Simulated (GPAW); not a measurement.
# ZnO (zincite): what the settings do to the optical spectrum

Aim: to see which settings the spectrum of ZnO (zincite) depends on, and what each costs.

Main program and level: GPAW 26.7.0; DFT, PBE, plane-wave PAW (GPAW data sets), scalar-relativistic, RPA, optical limit.

**1. Set-up**

The structure is hexagonal, space group P6_3mc (No. 186). The conventional cell has a = 3.249 Å, b = 3.249 Å, c = 5.206 Å, α = 90.00°, β = 90.00°, γ = 120.00°. Nearest to Zn lie 4 O at 1.97 to 1.98 Å. Nearest to O lie 4 Zn at 1.97 to 1.98 Å. Farther neighbours and most contacts between anions are not listed.

**2. Ground state**

First the ground state: is it a metal or has it a gap?

This step: DFT, PBE, plane-wave PAW (GPAW data sets), scalar-relativistic, ground state (GPAW 26.7.0).

gs.py reads:

```python
from ase import Atoms
from ase.dft.bandgap import bandgap
from gpaw import GPAW, PW, FermiDirac

atoms = Atoms(['Zn', 'Zn', 'O', 'O'],
              cell=[[3.24930800, 0.00000000, 0.00000000],
                    [-1.62465400, 2.81398327, 0.00000000],
                    [0.00000000, 0.00000000, 5.20570900]],
              scaled_positions=[[0.66666667, 0.33333333, 0.00000000],
                                [0.33333333, 0.66666667, 0.50000000],
                                [0.33333333, 0.66666667, 0.87901000],
                                [0.66666667, 0.33333333, 0.37901000]],
              pbc=[True, True, True])
atoms.calc = GPAW(mode=PW(400), xc='PBE', kpts={'size': (8, 8, 5), 'gamma': True},
                  occupations=FermiDirac(0.05), maxiter=150, txt='gs.txt')
print('energy (eV)', atoms.get_potential_energy())
print('Fermi level (eV)', atoms.calc.get_fermi_level())
print('valence electrons', atoms.calc.get_number_of_electrons())
print('gap (eV)', bandgap(atoms.calc, output=None)[0])
print('direct gap (eV)', bandgap(atoms.calc, direct=True, output=None)[0])
atoms.calc.write('gs.gpw')
```

The run is started by

```
$ OMP_NUM_THREADS=1 python gs.py
```

Numbers of over 12 decimals in the logs are rounded to 6 here.

The program printed:

```text
__  _  _
 | _ |_)|_||  |
 |__||  | ||/\| - 26.7.0

Versions:
  Python: 3.12.14
  ASE:    3.29.0
  Numpy:  2.5.5
  Scipy:  1.18.1
  Libxc:  7.0.0

Input parameters:
  mode=PW(ecut=400.0),
  kpts=MonkhorstPack(size=(8, 8, 5), gamma=True),
  maxiter=150,
  occupations=Occupations(name='fermi-dirac', width=0.05, fixmagmom=False),
  xc=XC(name='PBE')

Diagonalizing LCAO Hamiltonian
Converting LCAO to pw mode

        O

[...]
|         10 |        -0.333 |     2.000 |
|         11 |        -0.333 |     2.000 |
[...]
|         24 |        18.073 |     0.000 |
|         25 |        18.077 |     0.000 |

Gap: 0.638 eV
Transition (v -> c):
  (s=0, k=0, n=17, [0.00, 0.00, 0.00]) -> (s=0, k=0, n=18, [0.00, 0.00, 0.00])
No difference between direct/indirect transitions

--- standard output ---
energy (eV) -14.724783
Fermi level (eV) 4.338999
valence electrons 36.0
gap (eV) 0.637992
direct gap (eV) 0.637992
[key lines of the parts left out:]
Converged in 10 steps
Free energy:     -14.724792
dipole moment: (-0.000222, 0.000128, -8.203549)  # |e|*Ang
```

It took 30 s on 1 thread of Arm Neoverse V2, shared host; peak memory 0.18 GiB.

Numbers from this step:

| Property | Result |
| --- | --- |
| energy | -14.72 eV |
| Fermi energy | 4.339 eV |
| gap on the k-mesh | 0.6380 eV |
| direct gap on the mesh | 0.6380 eV |
| electrons | 36 |

There is a gap, 0.64 eV on this mesh (points off the mesh can give less), so no carriers' term is needed.

**3. Bands for the response**

The response needs many more empty bands than the density does.

This step: DFT, PBE, plane-wave PAW (GPAW data sets), scalar-relativistic, bands at fixed density (GPAW 26.7.0).

nscf.py reads:

```python
from ase.dft.bandgap import bandgap
from gpaw import GPAW, FermiDirac

calc = GPAW('gs.gpw').fixed_density(kpts={'size': (12, 12, 6), 'gamma': True}, nbands=44, convergence={'bands': 38},
                                    occupations=FermiDirac(0.001), txt='nscf.txt')
print('gap (eV)', bandgap(calc, output=None)[0])
print('direct gap (eV)', bandgap(calc, direct=True, output=None)[0])
calc.write('full.gpw', mode='all')
```

The run is started by

```
$ OMP_NUM_THREADS=1 python nscf.py
```

The program printed:

```text
Diagonalizing LCAO Hamiltonian
Converting LCAO to pw mode
convergence criteria:
- Maximum integral of absolute [eigenst]ate change: 4e-08 eV^2 / valence electron
maximum number of iterations: 150

SCF iterations
|iter     |      energy | eigst |  dens |
|iter:   1||             | +3.23 |       |
|iter:   2||             | +2.35 |       |
|iter:   3||             | +1.89 |       |
[...]
|iter:  18||             | -6.50 |       |
|iter:  19||             | -7.06 |       |
|iter:  20||             | -7.56c|       |
SCF steps: 20
  __  _  _
 | _ |_)|_||  |
 |__||  | ||/\| - 26.7.0

Versions:
  Python: 3.12.14
  ASE:    3.29.0
  Numpy:  2.5.5
  Scipy:  1.18.1
  Libxc:  7.0.0

Input parameters:
  mode=PW(ecut=400.0),
  convergence={'bands': 38},
  gpts=array([15, 15, 25]),
  kpts=MonkhorstPack(size=(12, 12, 6), gamma=True),
  maxiter=150,
  nbands=44,
  occupations=Occupations(name='fermi-dirac', width=0.001, fixmagmom=False),
  parallel={},
  xc=XC(name='PBE')

--- standard output ---
gap (eV) 0.637992
direct gap (eV) 0.637992
```

Elapsed: 4 min, on 1 thread; peak memory 0.35 GiB.

**4. Dielectric function, RPA**

Local fields let the induced charge screen the field inside the cell, which as a rule lowers ε, most along directions where the density is uneven.

This step: DFT, PBE, plane-wave PAW (GPAW data sets), scalar-relativistic, RPA, optical limit (GPAW 26.7.0).

df.py reads:

```python
from gpaw.response.df import DielectricFunction

df = DielectricFunction('full.gpw', frequencies={'type': 'nonlinear', 'domega0': 0.03, 'omega2': 8},
                        ecut=30,
                        eta=0.15,
                        nbands=38,
                        txt='df.txt')
for direction in ['x', 'z']:
    df.get_dielectric_function(xc='RPA', direction=direction, filename=f'df_{direction}.csv')
```

The run is started by

```
$ OMP_NUM_THREADS=1 python df.py
```

The program printed:

```text
Using integrator: PointIntegrator
NonLinearFrequencyDescriptor(from 0.000 to 49.845 eV, 465 points)
Nonperiodic BCs:  [False False False]
Using integrator: PointIntegrator
NonLinearFrequencyDescriptor(from 0.000 to 49.845 eV, 465 points)
Nonperiodic BCs:  [False False False]

Calculating chi0 body with:
    Ground state adapter containing:
    Number of spins: 1
    Number of kpoints: 864
    Number of irreducible kpoints: 242
    Number of completely occupied states: 18
    Number of partially occupied states: 18

    Linear response parametrization:
    q_c: [0.0, 0.0, 0.0]
[...]
Calculating chi0 optical extensions with:
    Ground state adapter containing:
    Number of spins: 1
    Number of kpoints: 864
    Number of irreducible kpoints: 242
    Number of completely occupied states: 18
    Number of partially occupied states: 18

    Linear response parametrization:
    Number of frequency points: 465
    Planewave cutoff: 30.0
    Number of bands: 38
    Number of planewaves: 23
    Broadening (eta): 0.15
Integrating chi0 head and wings.

Symmetries of q_c:
    Direct symmetries (Uq -> q): 2
    Indirect symmetries (TUq -> q): 2
In total 4 allowed symmetries.

242 groups of equivalent kpoints. 71.990741% reduction.

Integral kind: spectral function wings
```

Elapsed: 21 s, on 1 thread; peak memory 0.25 GiB.

Numbers from this step:

```
electronic dielectric constant ε∞, mean over x, y and z (by symmetry where fewer were run) : 6.444
```

The Im ε has structure finer than the step of the table below, so its rows give means over 1 eV, whole bins alone (the curve runs from 0 to 25.0 eV). Peaks (eV: height): E ∥ x 0.7: 2.89, 1.3: 2.54, 1.8: 2.65, 3.5: 2.17, 4.6: 2.05, 7.0: 2.99, 10.5: 3.99; E ∥ z 0.7: 3.19, 1.3: 3.40, 6.0: 2.98, 6.9: 4.02, 8.3: 2.57, 10.8: 3.45, 12.0: 4.05.

Sum at mesh points, not converged in k; values under the direct gap are tails of Lorentzian lines. Im ε against photon energy; means over each step:

```csv
photon energy (eV),E ∥ x,E ∥ z
1,1.83,2.12
2,1.86,1.96
3,1.69,1.81
4,1.63,1.72
5,1.81,1.87
6,2.39,2.38
7,2.58,3.02
8,2.07,2.24
9,2.20,2.37
10,3.42,2.21
11,3.51,3.06
12,3.03,3.59
13,2.95,3.63
14,2.86,3.19
15,1.91,1.68
16,1.30,1.28
17,1.03,1.12
18,0.950,0.945
19,0.722,0.698
20,0.531,0.516
21,0.490,0.459
22,0.467,0.407
23,0.424,0.343
24,0.373,0.345
```

**5. Local-field cutoff, 130 eV**

Local fields come from the short-wavelength part of the response; the cutoff sets how many plane waves describe it.

df.py reads:

```python
from gpaw.response.df import DielectricFunction

df = DielectricFunction('full.gpw', frequencies={'type': 'nonlinear', 'domega0': 0.03, 'omega2': 8},
                        ecut=130,
                        eta=0.15,
                        nbands=38,
                        txt='df.txt')
for direction in ['z']:
    df.get_dielectric_function(xc='RPA', direction=direction, filename=f'df_{direction}.csv')
```

The run is started by

```
$ OMP_NUM_THREADS=1 python df.py
```

The program printed:

```text
Using integrator: PointIntegrator
NonLinearFrequencyDescriptor(from 0.000 to 49.845 eV, 465 points)
Nonperiodic BCs:  [False False False]
Using integrator: PointIntegrator
NonLinearFrequencyDescriptor(from 0.000 to 49.845 eV, 465 points)
Nonperiodic BCs:  [False False False]

Calculating chi0 body with:
    Ground state adapter containing:
    Number of spins: 1
    Number of kpoints: 864
    Number of irreducible kpoints: 242
    Number of completely occupied states: 18
    Number of partially occupied states: 18

    Linear response parametrization:
    q_c: [0.0, 0.0, 0.0]
[...]
Calculating chi0 optical extensions with:
    Ground state adapter containing:
    Number of spins: 1
    Number of kpoints: 864
    Number of irreducible kpoints: 242
    Number of completely occupied states: 18
    Number of partially occupied states: 18

    Linear response parametrization:
    Number of frequency points: 465
    Planewave cutoff: 130.0
    Number of bands: 38
    Number of planewaves: 147
    Broadening (eta): 0.15
Integrating chi0 head and wings.

Symmetries of q_c:
    Direct symmetries (Uq -> q): 2
    Indirect symmetries (TUq -> q): 2
In total 4 allowed symmetries.

242 groups of equivalent kpoints. 71.990741% reduction.

Integral kind: spectral function wings
```

Elapsed: 29 s, on 1 thread; peak memory 0.7 GiB.

Read-outs, printed or worked out from the files:

| Property | Result |
| --- | --- |
| centre of weight of the main loss peak, E along z | 20.62 eV |
| electronic dielectric constant ε∞ along z | 6.534 |

The Im ε has structure finer than the step of the table below, so its rows give means over 1 eV, whole bins alone (the curve runs from 0 to 25.0 eV). Peaks (eV: height): base run 0.7: 3.19, 1.3: 3.40, 6.0: 2.98, 6.9: 4.02, 8.3: 2.57, 10.8: 3.45, 12.0: 4.05; local-field cutoff, 130 eV 0.7: 3.13, 1.3: 3.28, 6.0: 2.89, 6.9: 4.01, 8.3: 2.65, 10.8: 3.40, 12.8: 3.97.

The runs together. The Im ε by photon energy; means over each step:

```csv
photon energy (eV),base run,"local-field cutoff, 130 eV"
1,2.12,2.06
2,1.96,1.87
3,1.81,1.72
4,1.72,1.62
5,1.87,1.79
6,2.38,2.29
7,3.02,3.05
8,2.24,2.30
9,2.37,2.42
10,2.21,2.22
11,3.06,3.03
12,3.59,3.54
13,3.63,3.63
14,3.19,3.18
15,1.68,1.67
16,1.28,1.27
17,1.12,1.13
18,0.945,0.949
19,0.698,0.709
20,0.516,0.519
21,0.459,0.459
22,0.407,0.408
23,0.343,0.344
24,0.345,0.347
```

ε∞ along z goes from 6.66 to 6.53, at about the same cost with the bands' step included (this step alone took 29 s, against 21 s). The two runs hold different numbers of directions, so their times don't compare closely.

**6. Fewer bands**

Transitions reach only as high as the empty bands summed, and the bands left out also lower the static response.

df.py reads:

```python
from gpaw.response.df import DielectricFunction

df = DielectricFunction('full.gpw', frequencies={'type': 'nonlinear', 'domega0': 0.03, 'omega2': 8},
                        ecut=30,
                        eta=0.15,
                        nbands=24,
                        txt='df.txt')
for direction in ['x']:
    df.get_dielectric_function(xc='RPA', direction=direction, filename=f'df_{direction}.csv')
```

The run is started by

```
$ OMP_NUM_THREADS=1 python df.py
```

The program printed:

```text
Using integrator: PointIntegrator
NonLinearFrequencyDescriptor(from 0.000 to 32.540 eV, 405 points)
Nonperiodic BCs:  [False False False]
Using integrator: PointIntegrator
NonLinearFrequencyDescriptor(from 0.000 to 32.540 eV, 405 points)
Nonperiodic BCs:  [False False False]

Calculating chi0 body with:
    Ground state adapter containing:
    Number of spins: 1
    Number of kpoints: 864
    Number of irreducible kpoints: 242
    Number of completely occupied states: 18
    Number of partially occupied states: 18

    Linear response parametrization:
    q_c: [0.0, 0.0, 0.0]
[...]
Calculating chi0 optical extensions with:
    Ground state adapter containing:
    Number of spins: 1
    Number of kpoints: 864
    Number of irreducible kpoints: 242
    Number of completely occupied states: 18
    Number of partially occupied states: 18

    Linear response parametrization:
    Number of frequency points: 405
    Planewave cutoff: 30.0
    Number of bands: 24
    Number of planewaves: 23
    Broadening (eta): 0.15
Integrating chi0 head and wings.

Symmetries of q_c:
    Direct symmetries (Uq -> q): 2
    Indirect symmetries (TUq -> q): 2
In total 4 allowed symmetries.

242 groups of equivalent kpoints. 71.990741% reduction.

Integral kind: spectral function wings
```

It took 9.1 s on 1 thread; peak memory 0.25 GiB.

Numbers from this step:

```
electronic dielectric constant ε∞ along x : 6.037
```

The runs together. Im ε against photon energy; read off at these points:

```csv
photon energy (eV),base run,fewer bands
0.00,0,0
0.50,1.59,1.58
0.65,2.89,2.88
1.00,0.945,0.940
1.50,1.72,1.70
2.00,1.76,1.75
2.50,2.02,2.01
3.00,1.41,1.40
3.50,2.16,2.14
4.00,1.29,1.29
4.50,1.88,1.87
5.00,1.49,1.49
5.50,1.87,1.87
6.00,2.52,2.52
6.50,2.65,2.66
7.00,2.97,3.00
7.50,2.34,2.37
8.00,2.08,2.12
8.50,2.02,2.06
9.00,2.06,-
9.50,2.73,-
10.00,3.53,-
10.50,3.98,-
11.00,3.56,-
11.50,2.95,-
12.00,3.24,-
12.50,2.92,-
12.67,3.14,-
13.00,2.94,-
13.50,2.89,-
14.00,2.87,-
14.50,2.52,-
15.00,1.98,-
15.50,1.42,-
16.00,1.32,-
16.50,1.14,-
17.00,0.989,-
17.50,1.01,-
18.00,0.948,-
18.50,0.904,-
19.00,0.702,-
19.50,0.558,-
20.00,0.555,-
20.50,0.481,-
21.00,0.516,-
21.50,0.452,-
22.00,0.485,-
22.50,0.444,-
23.00,0.424,-
23.50,0.408,-
24.00,0.367,-
24.50,0.363,-
```

ε∞ along x goes from 6.33 to 6.04, at about the same cost with the bands' step included (this step alone took 9.1 s, against 21 s). The two runs hold different numbers of directions, so their times don't compare closely.

**7. A changed input**

In this try the input is made faulty on purpose, to show what that does.

df.py: that of step 6 with these lines changed.

```diff
@@ -5,3 +5,3 @@
                         eta=0.15,
-                        nbands=24,
+                        nbands=98,
                         txt='df.txt')
```

The run is started by

```
$ OMP_NUM_THREADS=1 python df.py
```

The program printed:

```text

--- standard output ---
[traceback left out]
AssertionError: (98, 44)
```

Elapsed: 0.96 s, on 1 thread; peak memory 0.14 GiB.

The run ended with an error.

The fault put into the input: more bands than the ground-state file holds.

The cure is to go back to the base run's input.

**8. Scissors of 2 eV**

The gap is opened by hand; the transitions move up and the static response falls.

df.py: that of step 7 with these lines changed.

```diff
@@ -5,3 +5,4 @@
                         eta=0.15,
-                        nbands=98,
+                        nbands=38,
+                        eshift=2,
                         txt='df.txt')
```

The run is started by

```
$ OMP_NUM_THREADS=1 python df.py
```

The program printed:

```text
Using integrator: PointIntegrator
NonLinearFrequencyDescriptor(from 0.000 to 49.845 eV, 465 points)
Nonperiodic BCs:  [False False False]
Using integrator: PointIntegrator
NonLinearFrequencyDescriptor(from 0.000 to 49.845 eV, 465 points)
Nonperiodic BCs:  [False False False]

Calculating chi0 body with:
    Ground state adapter containing:
    Number of spins: 1
    Number of kpoints: 864
    Number of irreducible kpoints: 242
    Number of completely occupied states: 18
    Number of partially occupied states: 18

    Linear response parametrization:
    q_c: [0.0, 0.0, 0.0]
[...]
Calculating chi0 optical extensions with:
    Ground state adapter containing:
    Number of spins: 1
    Number of kpoints: 864
    Number of irreducible kpoints: 242
    Number of completely occupied states: 18
    Number of partially occupied states: 18

    Linear response parametrization:
    Number of frequency points: 465
    Planewave cutoff: 30.0
    Number of bands: 38
    Number of planewaves: 23
    Broadening (eta): 0.15
Integrating chi0 head and wings.

Symmetries of q_c:
    Direct symmetries (Uq -> q): 2
    Indirect symmetries (TUq -> q): 2
In total 4 allowed symmetries.

242 groups of equivalent kpoints. 71.990741% reduction.

Integral kind: spectral function wings
```

The job ended after 19 s (1 thread; peak memory 0.25 GiB).

Numbers from this step:

| Quantity | Value |
| --- | --- |
| electronic dielectric constant ε∞ along x | 4.137 |
| main peak of Im epsilon, first axis | 12.54 eV |

[end of part 1 of 2]

[Machine, clock and banner lines and Python warnings are left out of the logs.]

[Logs are printed without paths, hosts, clocks, repeated set-up lines and the standing remarks that a program may print on its own settings, such as how far it seeks lower states.]

[Hosts, paths, dates, database ids (printed as entryN), source tags and the programs' standing remarks are cut or masked in the printed files.]
